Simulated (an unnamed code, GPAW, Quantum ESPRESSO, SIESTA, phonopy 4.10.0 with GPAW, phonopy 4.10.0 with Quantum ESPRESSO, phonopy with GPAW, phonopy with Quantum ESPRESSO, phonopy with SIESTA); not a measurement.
# PtSe2 (Sudovikovite): zone-centre modes from displaced atoms

Wanted: relaxed cell and Γ modes of PtSe2 (Sudovikovite), from more than one program.

Main program and level: Quantum ESPRESSO 7.5; DFT LDA, scalar-relativistic, plane waves, JTH PAW pseudopotentials (first level).

Report form: the programs' logs are mostly left out.

The database entry behind the starting cell has ideal inner coordinates that were not refined, so it need not match the best structure at ambient conditions.

**1. The structure**

Symmetry: P-3m1, No. 164, trigonal system. The conventional cell has a = 3.724 Å, b = 3.724 Å, c = 5.062 Å, α = 90.00°, β = 90.00°, γ = 120.00°. Nearest to Pt lie 6 Se at 2.49 Å. Nearest to Se lie 3 Pt at 2.49 Å. Farther neighbours and most contacts between anions are not listed.

As a file:

```cif
data_structure
_symmetry_space_group_name_H-M 'P 1'
_symmetry_Int_Tables_number 1
_cell_length_a 3.7240
_cell_length_b 3.7240
_cell_length_c 5.0620
_cell_angle_alpha 90.000
_cell_angle_beta 90.000
_cell_angle_gamma 120.000
_cell_volume 60.80
loop_
_atom_site_label
_atom_site_type_symbol
_atom_site_fract_x
_atom_site_fract_y
_atom_site_fract_z
_atom_site_occupancy
Pt1 Pt 0.00000 0.00000 0.00000 1
Se2 Se 0.33333 0.66667 0.25000 1
Se3 Se 0.66667 0.33333 0.75000 1
```

**2. A probe with smearing**

A cheap run with smearing and empty bands tells whether the crystal has a gap, which sets the smearing width and the k meshes later on.

This step: DFT LDA, scalar-relativistic, plane waves, PAW; PAW set soft_1 (unnamed code).

Input file input.yaml:

```yaml
crystal:
  lattice:
    - [3.724, 0.0, 0.0]
    - [-1.862, 3.2250786037, 0.0]
    - [0.0, 0.0, 5.062]
  atoms:
    - { symbol: Pt, position: [0.0, 0.0, 0.0] }
    - { symbol: Se, position: [0.3333333333, 0.6666666667, 0.25] }
    - { symbol: Se, position: [0.6666666667, 0.3333333333, 0.75] }
kpoints:
  mp_grid: { grid: [6, 6, 4] }
hamiltonian:
  xc: lda
  pseudopotentials: { kind: paw, paw: { folder: soft_1 }, xc_functional: pbe }
scf:
  occupations: { method: gaussian, width: 0.1 }
output:
  forces: true
  stress: true
  eigenvalues: true
```

Run with:

```bash
$ dft run input.yaml --threads 4 --pin off --max-ram 9216MiB --backend cpu --events-out ev --progress --plain --runs-dir out
```

It took 0.76 s on 4 threads of Arm Neoverse V2, shared host; peak memory 0.35 GiB; 2.4 s of CPU time.

Worked out from the results:

```
pressure          : -0.4837 GPa
volume per atom   : 20.27 Å³
gap on the k-mesh : 0 eV
```

No gap opens on this mesh, so smearing is kept; the start stands at -0.48 GPa.

**3. Relaxing the cell, Quantum ESPRESSO LDA**

A level has its own equilibrium cell, which is sought here; levels that aren't relaxed below take the first one's cell. Plane waves with JTH PAW potentials: the basis doesn't move with the atoms and converges with the cutoff.

This step: DFT LDA, scalar-relativistic, plane waves, JTH PAW pseudopotentials (Quantum ESPRESSO 7.5).

Input file relax.py:

```python
import os
import numpy as np
from ase.io import read, write
from ase.calculators.espresso import Espresso, EspressoProfile
from ase.constraints import FixSymmetry
from ase.optimize import BFGS
from ase.filters import FrechetCellFilter

def calculator(label):
    return Espresso(profile=EspressoProfile(command='mpirun -n 4 pw.x -nk 4', pseudo_dir=os.path.abspath('pseudo')), directory=label,
                    pseudopotentials={'Pt': 'Pt.upf', 'Se': 'Se.upf'}, kpts=(15, 15, 8),
                    input_data=dict(ecutwfc=54.0, ecutrho=270.0, occupations='smearing', smearing='fd', degauss=0.00735, conv_thr=1e-10,
                                    mixing_beta=0.7, electron_maxstep=200, tprnfor=True, tstress=True, disk_io='none'))

atoms = read('POSCAR')
atoms.set_constraint(FixSymmetry(atoms, symprec=1e-3))
atoms.calc = calculator('relax')
opt = BFGS(FrechetCellFilter(atoms), trajectory='relax.traj')
if not opt.run(fmax=0.002, steps=80):
    raise RuntimeError('relaxation not converged')
print('cell', atoms.cell.cellpar().round(4), 'volume per atom', round(atoms.get_volume() / len(atoms), 4))
```

Input file POSCAR:

```
Pt Se
 1.0000000000000000
     3.7240000000000002    0.0000000000000000    0.0000000000000000
    -1.8620000000000001    3.2250786037000001    0.0000000000000000
     0.0000000000000000    0.0000000000000000    5.0620000000000003
 Pt  Se 
   1   2
Direct
  0.0000000000000000  0.0000000000000000  0.0000000000000000
  0.3333333333000000  0.6666666667000000  0.2500000000000000
  0.6666666667000000  0.3333333333000000  0.7500000000000000
```

Run with:

```bash
$ python relax.py
```

Step by step:

```tsv
step	energy less that of the first step (eV)	largest force (eV/Å)	volume (Å³)
1	0.0000	0.2275	60.80
2	-0.0017	0.1932	60.78
3	-0.0106	0.0645	60.44
4	-0.0140	0.1284	60.09
5	-0.0229	0.2430	58.69
6	-0.0269	0.1949	58.08
7	-0.0302	0.0494	57.69
8	-0.0314	0.0068	57.65
9	-0.0345	0.0668	57.58
10	-0.0360	0.0559	57.61
11	-0.0364	0.0175	57.69
12	-0.0364	0.0020	57.71
```

```tsv
conventional cell, symmetrised	before	after	change
a (Å)	3.724	3.744	+0.5 %
b (Å)	3.724	3.744	+0.5 %
c (Å)	5.062	4.753	-6.1 %
volume (Å³/atom)	20.27	19.24	-5.1 %
```

The atoms that moved most (Å, as changes of fractional coordinates times the final cell):

```tsv
atom	dx	dy	dz	length
Se2	0.000	0.000	0.075	0.075
Se3	0.000	0.000	-0.075	0.075
```

The relaxed structure:

```cif
data_structure
_symmetry_space_group_name_H-M 'P 1'
_symmetry_Int_Tables_number 1
_cell_length_a 3.7441
_cell_length_b 3.7441
_cell_length_c 4.7535
_cell_angle_alpha 90.000
_cell_angle_beta 90.000
_cell_angle_gamma 120.000
_cell_volume 57.71
loop_
_atom_site_label
_atom_site_type_symbol
_atom_site_fract_x
_atom_site_fract_y
_atom_site_fract_z
_atom_site_occupancy
Pt1 Pt 0.00000 0.00000 0.00000 1
Se2 Se 0.33333 0.66667 0.26571 1
Se3 Se 0.66667 0.33333 0.73429 1
```

Numbers from this step:

```yaml
volume_per_atom: 19.24 Å³
```

The cutoff is raised for this step, since the stress converges more slowly than the forces and a low one would shrink the cell.

**4. Forces on displaced atoms, Quantum ESPRESSO LDA (own cell)**

At the zone centre all cells move alike, so single atoms of the unit cell are moved, by 0.02 Å along the few directions that symmetry leaves unlike.

Input file forces.py:

```python
import os
import numpy as np
from ase.io import read, write
from ase.calculators.espresso import Espresso, EspressoProfile
from glob import glob

def calculator(label):
    return Espresso(profile=EspressoProfile(command='mpirun -n 4 pw.x -nk 4', pseudo_dir=os.path.abspath('pseudo')), directory=label,
                    pseudopotentials={'Pt': 'Pt.upf', 'Se': 'Se.upf'}, kpts=(15, 15, 8),
                    input_data=dict(ecutwfc=40.0, ecutrho=200.0, occupations='smearing', smearing='fd', degauss=0.00735, conv_thr=1e-10,
                                    mixing_beta=0.7, electron_maxstep=200, tprnfor=True, tstress=False, disk_io='none'))

forces = []
for name in sorted(glob('POSCAR-*')):
    atoms = read(name, format='vasp')
    atoms.calc = calculator(name.replace('POSCAR', 'disp'))
    forces.append(atoms.get_forces())
    print(name, 'energy', round(atoms.get_potential_energy(), 6), 'eV  largest force', round(float(abs(forces[-1]).max()), 5), 'eV/A', flush=True)
np.save('forces.npy', np.array(forces))
```

Input file POSCAR:

```
Pt Se
 1.0000000000000000
     3.7441425959634453    0.0000000000000000    0.0000000000000000
    -1.8720712979817227    3.2425226034957588    0.0000000000000000
     0.0000000000000000    0.0000000000000000    4.7534764000000003
 Pt  Se 
   1   2
Direct
  0.0000000000000000  0.0000000000000000  0.0000000000000000
  0.3333333333333332  0.6666666666666665  0.2657109000000000
  0.6666666666666665  0.3333333333333333  0.7342891000000000
```

Input file displace.py:

```python
import phonopy
from phonopy.interface.calculator import read_crystal_structure, write_supercells_with_displacements

cell, info = read_crystal_structure('POSCAR', interface_mode='vasp')
ph = phonopy.Phonopy(cell, supercell_matrix=[1, 1, 1], primitive_matrix='P')
ph.generate_displacements(distance=0.02)
write_supercells_with_displacements('vasp', ph.supercell, ph.supercells_with_displacements)
ph.save('phonopy_disp.yaml')
print(len(ph.supercells_with_displacements), 'displaced supercells of', len(ph.supercell), 'atoms')
```

Run with:

```bash
$ python displace.py
$ python forces.py
```

The largest force components lie between 0.15 and 0.24 eV/Å. The forces are taken at 40 Ry, well under the cutoff of the relaxation, so they carry a larger basis error.

**5. From forces to phonons, Quantum ESPRESSO LDA (own cell)**

Forces over shifts give the constants, symmetry fills in the rest, and the drift of the forces is removed so that the acoustic modes vanish at Γ.

Input file phonons.py:

```python
import numpy as np
import phonopy

ph = phonopy.load('phonopy_disp.yaml', produce_fc=False, is_nac=False)
f = np.load('forces.npy')
ph.forces = f - f.mean(axis=1, keepdims=True)
ph.produce_force_constants()
ph.symmetrize_force_constants()
ph.run_qpoints([[0, 0, 0]])
print('THz', np.round(ph.qpoints.frequencies[0], 3))
ph.set_irreps([0, 0, 0], degeneracy_tolerance=0.05)
ph.show_irreps()
```

Run with:

```bash
$ python phonons.py
```

Worked out from the results:

```
highest optical zone-centre mode (no LO-TO term) : 220.1 cm⁻¹
lowest optical zone-centre mode                  : 162.6 cm⁻¹
```

No LO-TO term; unit eigenvectors of the mass-weighted matrix. Modes at Γ, with each element's share of the kinetic energy:

```tsv
mode	frequency (cm⁻¹)	Pt %	Se %
1	0.0	55	45
2	0.0	55	45
3	0.0	55	45
4	162.6	0	100
5	162.6	0	100
6	207.7	0	100
7	220.0	45	55
8	220.0	45	55
9	220.1	45	55
```

Displacements in mode 4 (162.6 cm⁻¹), the largest set to 1:
```
Pt1  0.00  0.00  0.00
Se2 -0.41 -1.00  0.00
Se3  0.41  1.00  0.00
```

Displacements in mode 6 (207.7 cm⁻¹), the largest set to 1:
```
Pt1  0.00  0.00  0.00
Se2  0.00  0.00 -1.00
Se3  0.00  0.00  1.00
```

The lowest optical mode at Γ lies at 163 cm⁻¹.

**6. Relaxing the cell, GPAW LDA**

A level has its own equilibrium cell, which is sought here; levels that aren't relaxed below take the first one's cell. Plane waves don't move with the atoms and converge with the cutoff; the PAW setups add fixed atomic parts.

This step: DFT LDA, scalar-relativistic, plane waves, GPAW PAW setups (GPAW 26.7.0).

Input file relax.py:

```python
import os
import numpy as np
from ase.io import read, write
from gpaw import GPAW, PW, FermiDirac
from ase.constraints import FixSymmetry
from ase.optimize import BFGS
from ase.filters import FrechetCellFilter

def calculator(label):
    return GPAW(mode=PW(650), xc='LDA', kpts={'size': (15, 15, 10), 'gamma': True}, occupations=FermiDirac(0.1),
                convergence={'forces': 1e-4, 'density': 1e-7}, maxiter=200, txt=label + '.txt')

atoms = read('POSCAR')
atoms.set_constraint(FixSymmetry(atoms, symprec=1e-3))
atoms.calc = calculator('relax')
opt = BFGS(FrechetCellFilter(atoms), trajectory='relax.traj')
if not opt.run(fmax=0.002, steps=80):
    raise RuntimeError('relaxation not converged')
print('cell', atoms.cell.cellpar().round(4), 'volume per atom', round(atoms.get_volume() / len(atoms), 4))
```

POSCAR is that of step 4.

Run with:

```bash
$ mpirun -n 4 gpaw python relax.py
```

Relaxation path:

```tsv
step	energy less that of the first step (eV)	largest force (eV/Å)	volume (Å³)
1	0.0000	0.0566	57.71
2	-0.0002	0.0375	57.66
3	-0.0004	0.0005	57.56
4	-0.0004	0.0003	57.56
5	-0.0004	0.0033	57.57
6	-0.0004	0.0029	57.57
7	-0.0004	0.0005	57.58
8	-0.0004	0.0002	57.59
```

```tsv
conventional cell, symmetrised	before	after	change
a (Å)	3.744	3.739	-0.1 %
b (Å)	3.744	3.739	-0.1 %
c (Å)	4.753	4.756	+0.1 %
volume (Å³/atom)	19.24	19.20	-0.2 %
```

The relaxed structure:

```cif
data_structure
_symmetry_space_group_name_H-M 'P 1'
_symmetry_Int_Tables_number 1
_cell_length_a 3.7391
_cell_length_b 3.7391
_cell_length_c 4.7565
_cell_angle_alpha 90.000
_cell_angle_beta 90.000
_cell_angle_gamma 120.000
_cell_volume 57.59
loop_
_atom_site_label
_atom_site_type_symbol
_atom_site_fract_x
_atom_site_fract_y
_atom_site_fract_z
_atom_site_occupancy
Pt1 Pt 0.00000 0.00000 0.00000 1
Se2 Se 0.33333 0.66667 0.26508 1
Se3 Se 0.66667 0.33333 0.73492 1
```

Numbers from this step:

```
volume per atom : 19.20 Å³
```

Its volume is 0.2 % below that of the first level. The cutoff is raised for this step, since the stress converges more slowly than the forces and a low one would shrink the cell.

**7. Forces on displaced atoms, GPAW LDA (own cell)**

Input file forces.py:

```python
import os
import numpy as np
from ase.io import read, write
from gpaw import GPAW, PW, FermiDirac
from glob import glob
from ase.parallel import parprint, world

def calculator(label):
    return GPAW(mode=PW(600), xc='LDA', kpts={'size': (15, 15, 10), 'gamma': True}, occupations=FermiDirac(0.1),
                convergence={'forces': 1e-4, 'density': 1e-7}, maxiter=200, txt=label + '.txt')

forces = []
for name in sorted(glob('POSCAR-*')):
    atoms = read(name, format='vasp')
    atoms.calc = calculator(name.replace('POSCAR', 'disp'))
    forces.append(atoms.get_forces())
    parprint(name, 'energy', round(atoms.get_potential_energy(), 6), 'eV  largest force', round(float(abs(forces[-1]).max()), 5), 'eV/A', flush=True)
if world.rank == 0:
    np.save('forces.npy', np.array(forces))
```

Input file POSCAR:

```
Pt Se
 1.0000000000000000
     3.7391392872470472    0.0000000000000000    0.0000000000000000
    -1.8695696186235236    3.2381896254781384    0.0000000000000000
     0.0000000000000000    0.0000000000000000    4.7564593999999989
 Pt  Se 
   1   2
Direct
  0.0000000000000000  0.0000000000000000  0.0000000000000000
  0.3333333333333333  0.6666666666666666  0.2650796000000000
  0.6666666666666666  0.3333333333333333  0.7349204000000000
```

displace.py is that of step 4.

Run with:

```bash
$ python displace.py
$ mpirun -n 4 gpaw python forces.py
```

Numbers from this step:

```yaml
net_force_left_over_by_displaced_cell: 0, 0, 1.00e-5 eV/Å
```

The largest force components lie between 0.15 and 0.24 eV/Å.

**8. From forces to phonons, GPAW LDA (own cell)**

phonons.py is that of step 5.

Run with:

```bash
$ python phonons.py
```

Worked out from the results:

```
highest optical zone-centre mode (no LO-TO term) : 218.3 cm⁻¹
lowest optical zone-centre mode                  : 160.7 cm⁻¹
```

No LO-TO term; unit eigenvectors of the mass-weighted matrix. Modes at Γ, with each element's share of the kinetic energy:

```tsv
mode	frequency (cm⁻¹)	Pt %	Se %
1	0.0	55	45
2	0.0	55	45
3	0.0	55	45
4	160.7	0	100
5	160.7	0	100
6	206.2	0	100
7	216.4	45	55
8	216.4	45	55
9	218.3	45	55
```

The highest optical mode goes from 220.1 cm⁻¹ in the first level to 218.3 cm⁻¹, in a cell 0.2 % smaller.

**9. The two compared: Quantum ESPRESSO LDA JTH PAW 40 (own cell) and GPAW LDA 600 (own cell)**

Modes are matched by rank at each shared wavevector, so modes of unlike symmetry can be paired where their order differs.

Worked out from the results:

- root-mean-square difference: 2.51 cm⁻¹
- largest difference: 3.56 cm⁻¹

Mode numbers are those of the first run; the acoustic modes at Γ are left out. Frequencies side by side, by row:

```tsv
q (reciprocal lattice)	mode	Quantum ESPRESSO LDA JTH PAW 40 (own cell) (cm⁻¹)	GPAW LDA 600 (own cell) (cm⁻¹)
0 0 0	4	162.6	160.7
0 0 0	5	162.6	160.7
0 0 0	6	207.7	206.2
0 0 0	7	220	216.4
0 0 0	8	220	216.4
0 0 0	9	220.1	218.3
```

The largest difference on the solved modes is 3.6 cm⁻¹, 1.6 % of the first level's highest frequency, between 220 and 216 cm⁻¹ as paired by rank.

**10. The level's own cell, SIESTA LDA DZP**

A level has its own equilibrium cell, which is sought here; levels that aren't relaxed below take the first one's cell. Strictly confined atomic orbitals (DZP) keep the basis small; forces then carry an error of the basis and a ripple from the real-space grid.

This step: DFT LDA, numerical atomic orbitals (DZP), PseudoDojo norm-conserving pseudopotentials converted to PSML (SIESTA 5.4.2).

Input file relax.py:

```python
import os
import numpy as np
from ase.io import read, write
from ase.units import Rydberg
from ase.calculators.siesta import Siesta
from ase.calculators.siesta.parameters import Species
from ase.constraints import FixSymmetry
from ase.optimize import BFGS
from ase.filters import FrechetCellFilter

def calculator(label):
    return Siesta(label='siesta', directory=label, command='mpirun -n 4 siesta < PREFIX.fdf > PREFIX.out', xc='PW92', basis_set='DZP',
                  energy_shift=0.005 * Rydberg, mesh_cutoff=800 * Rydberg, spin='non-polarized', pseudo_path=os.path.abspath('pseudo'), symlink_pseudos=True,
                  species=[Species(symbol=e, basis_set='DZP', pseudopotential=e + '.psml') for e in ['Pt', 'Se']],
                  fdf_arguments={'kgrid.MonkhorstPack': ['15 0 0 0.0', '0 15 0 0.0', '0 0 10 0.0'], 'SCF.DM.Tolerance': 1e-6, 'MaxSCFIterations': 200, 'SCF.MustConverge': True,
                                 'ElectronicTemperature': '0.1 eV', 'SCF.Mixer.Weight': 0.2, 'SCF.Mixer.History': 8, 'Diag.ParallelOverK': True,
                                 'Grid.CellSampling': ['0.5 0.5 0.0', '0.5 0.0 0.5', '0.0 0.5 0.5']})

atoms = read('POSCAR')
atoms.set_constraint(FixSymmetry(atoms, symprec=1e-3))
atoms.calc = calculator('relax')
opt = BFGS(FrechetCellFilter(atoms), trajectory='relax.traj')
if not opt.run(fmax=0.002, steps=80):
    raise RuntimeError('relaxation not converged')
print('cell', atoms.cell.cellpar().round(4), 'volume per atom', round(atoms.get_volume() / len(atoms), 4))
```

Input file POSCAR:

```
Pt Se
 1.0000000000000000
     3.7441425959634453    0.0000000000000000    0.0000000000000000
    -1.8720712979817227    3.2425226034957588    0.0000000000000000
     0.0000000000000000    0.0000000000000000    4.7534764000000003
 Pt  Se 
   1   2
Direct
  0.0000000000000000  0.0000000000000000  0.0000000000000000
  0.3333333333333332  0.6666666666666665  0.2657109000000000
  0.6666666666666665  0.3333333333333333  0.7342891000000000
```

Run with:

```bash
$ python relax.py
```

Step by step:

```tsv
step	energy less that of the first step (eV)	largest force (eV/Å)	volume (Å³)
1	0.0000	0.5899	57.71
2	-0.0221	0.3556	58.24
3	-0.0369	0.0060	59.13
4	-0.0372	0.0285	59.21
5	-0.0378	0.0671	59.38
6	-0.0390	0.1059	59.66
7	-0.0411	0.1352	60.08
8	-0.0435	0.1284	60.63
9	-0.0444	0.0827	60.82
10	-0.0448	0.0412	60.86
11	-0.0451	0.0106	60.91
12	-0.0455	0.0193	61.10
13	-0.0458	0.0255	61.39
14	-0.0459	0.0122	61.63
15	-0.0459	0.0019	61.64
16	-0.0459	0.0002	61.64
```

```tsv
conventional cell, symmetrised	before	after	change
a (Å)	3.744	3.748	+0.1 %
b (Å)	3.744	3.748	+0.1 %
c (Å)	4.753	5.068	+6.6 %
volume (Å³/atom)	19.24	20.55	+6.8 %
```

The atoms that moved most (Å, as changes of fractional coordinates times the final cell):

```tsv
atom	dx	dy	dz	length
Se2	0.000	0.000	-0.030	0.030
Se3	0.000	0.000	0.030	0.030
```

Final coordinates:

```
CELL_PARAMETERS angstrom
3.74760 0.00000 0.00000
-1.87380 3.24551 0.00000
0.00000 0.00000 5.06776
ATOMIC_POSITIONS crystal
Pt 0.00000 0.00000 0.00000
Se 0.33333 0.66667 0.25970
Se 0.66667 0.33333 0.74030
```

Worked out from the results:

```yaml
volume_per_atom: 20.55 Å³
```

Its volume is 6.8 % above that of the first level, more than one functional should allow: the basis or the potentials of one of the two are at fault.

[end of part 1 of 2]

[Host names and launcher messages were left out of these logs when they were recorded.]

[Logs are printed without paths, hosts, clocks, repeated set-up lines and the standing remarks that a program may print on its own settings, such as how far it seeks lower states.]

[Hosts, paths, dates, database ids (printed as entryN), source tags and the programs' standing remarks are cut or masked in the printed files.]
